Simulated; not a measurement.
Records of electronic-structure calculations.

```
! title: Quasi-harmonic thermodynamics of ZnAu (Pm-3m)
! method: DFT PBE, scalar-relativistic, plane waves, PAW
! program: unnamed code
! settings of one run: cutoff 487.2 eV, 16×16×16 k-mesh, Methfessel-Paxton occupations, smearing width 0.2 eV, highest temperature 850 K, 2×2×2 q-mesh
! cost: 5 runs, 54 min in all on 4 threads of Arm Neoverse V1, shared host (the runs of this entry)
! notes: The program’s warnings: thermal expansion settings. The q-mesh is coarse, and the expansion can converge slowly with it. Between 298.15 and 500 K the bulk modulus falls by 71 % and the Grüneisen parameter grows; in this range the quasi-harmonic approximation, which lacks anharmonicity at fixed volume, tends to overshoot. C_P at room temperature is 114 % of the classical 3R an atom; C_V is 99 %, and the rest is expansion work. In this metal the study includes the electrons’ free energy, which adds a term that grows with temperature, so the heat capacities need not level off at 3R. The study on the 4×4×4 q-mesh stopped because modes went imaginary in one of its cells, a sign that the phase is near an instability or that the meshes are too coarse for it.
! settings of these figures: PBE, 487.2 eV, k 16×16×16, q 2×2×2
! volume expansion coefficient at 298 K: 123.7 1e-6/K
! C_P at 298 K: 28.50 J/mol-atom/K
! entropy at 298 K: 52.24 J/mol-atom/K
! isothermal bulk modulus at 298 K: 83.14 GPa
! Grüneisen parameter at 298 K: 4.175
! volume at 298 K: 16.65 Å³/atom
! principal linear expansion coefficients at 298 K: 41.22, 41.22, 41.22 1e-6/K
CELL_PARAMETERS angstrom
3.18618 0.00000 0.00000
0.00000 3.18618 0.00000
0.00000 0.00000 3.18618
ATOMIC_POSITIONS crystal
Zn 0.50000 0.50000 0.50000
Au 0.00000 0.00000 0.00000
```

[Logs are printed without paths, hosts, clocks, repeated set-up lines and the standing remarks that a program may print on its own settings, such as how far it seeks lower states.]

[Hosts, paths, dates, database ids (printed as entryN), source tags and the programs' standing remarks are cut or masked in the printed files.]

[A step with changed settings may run another functional than the one named; its input shows which.]
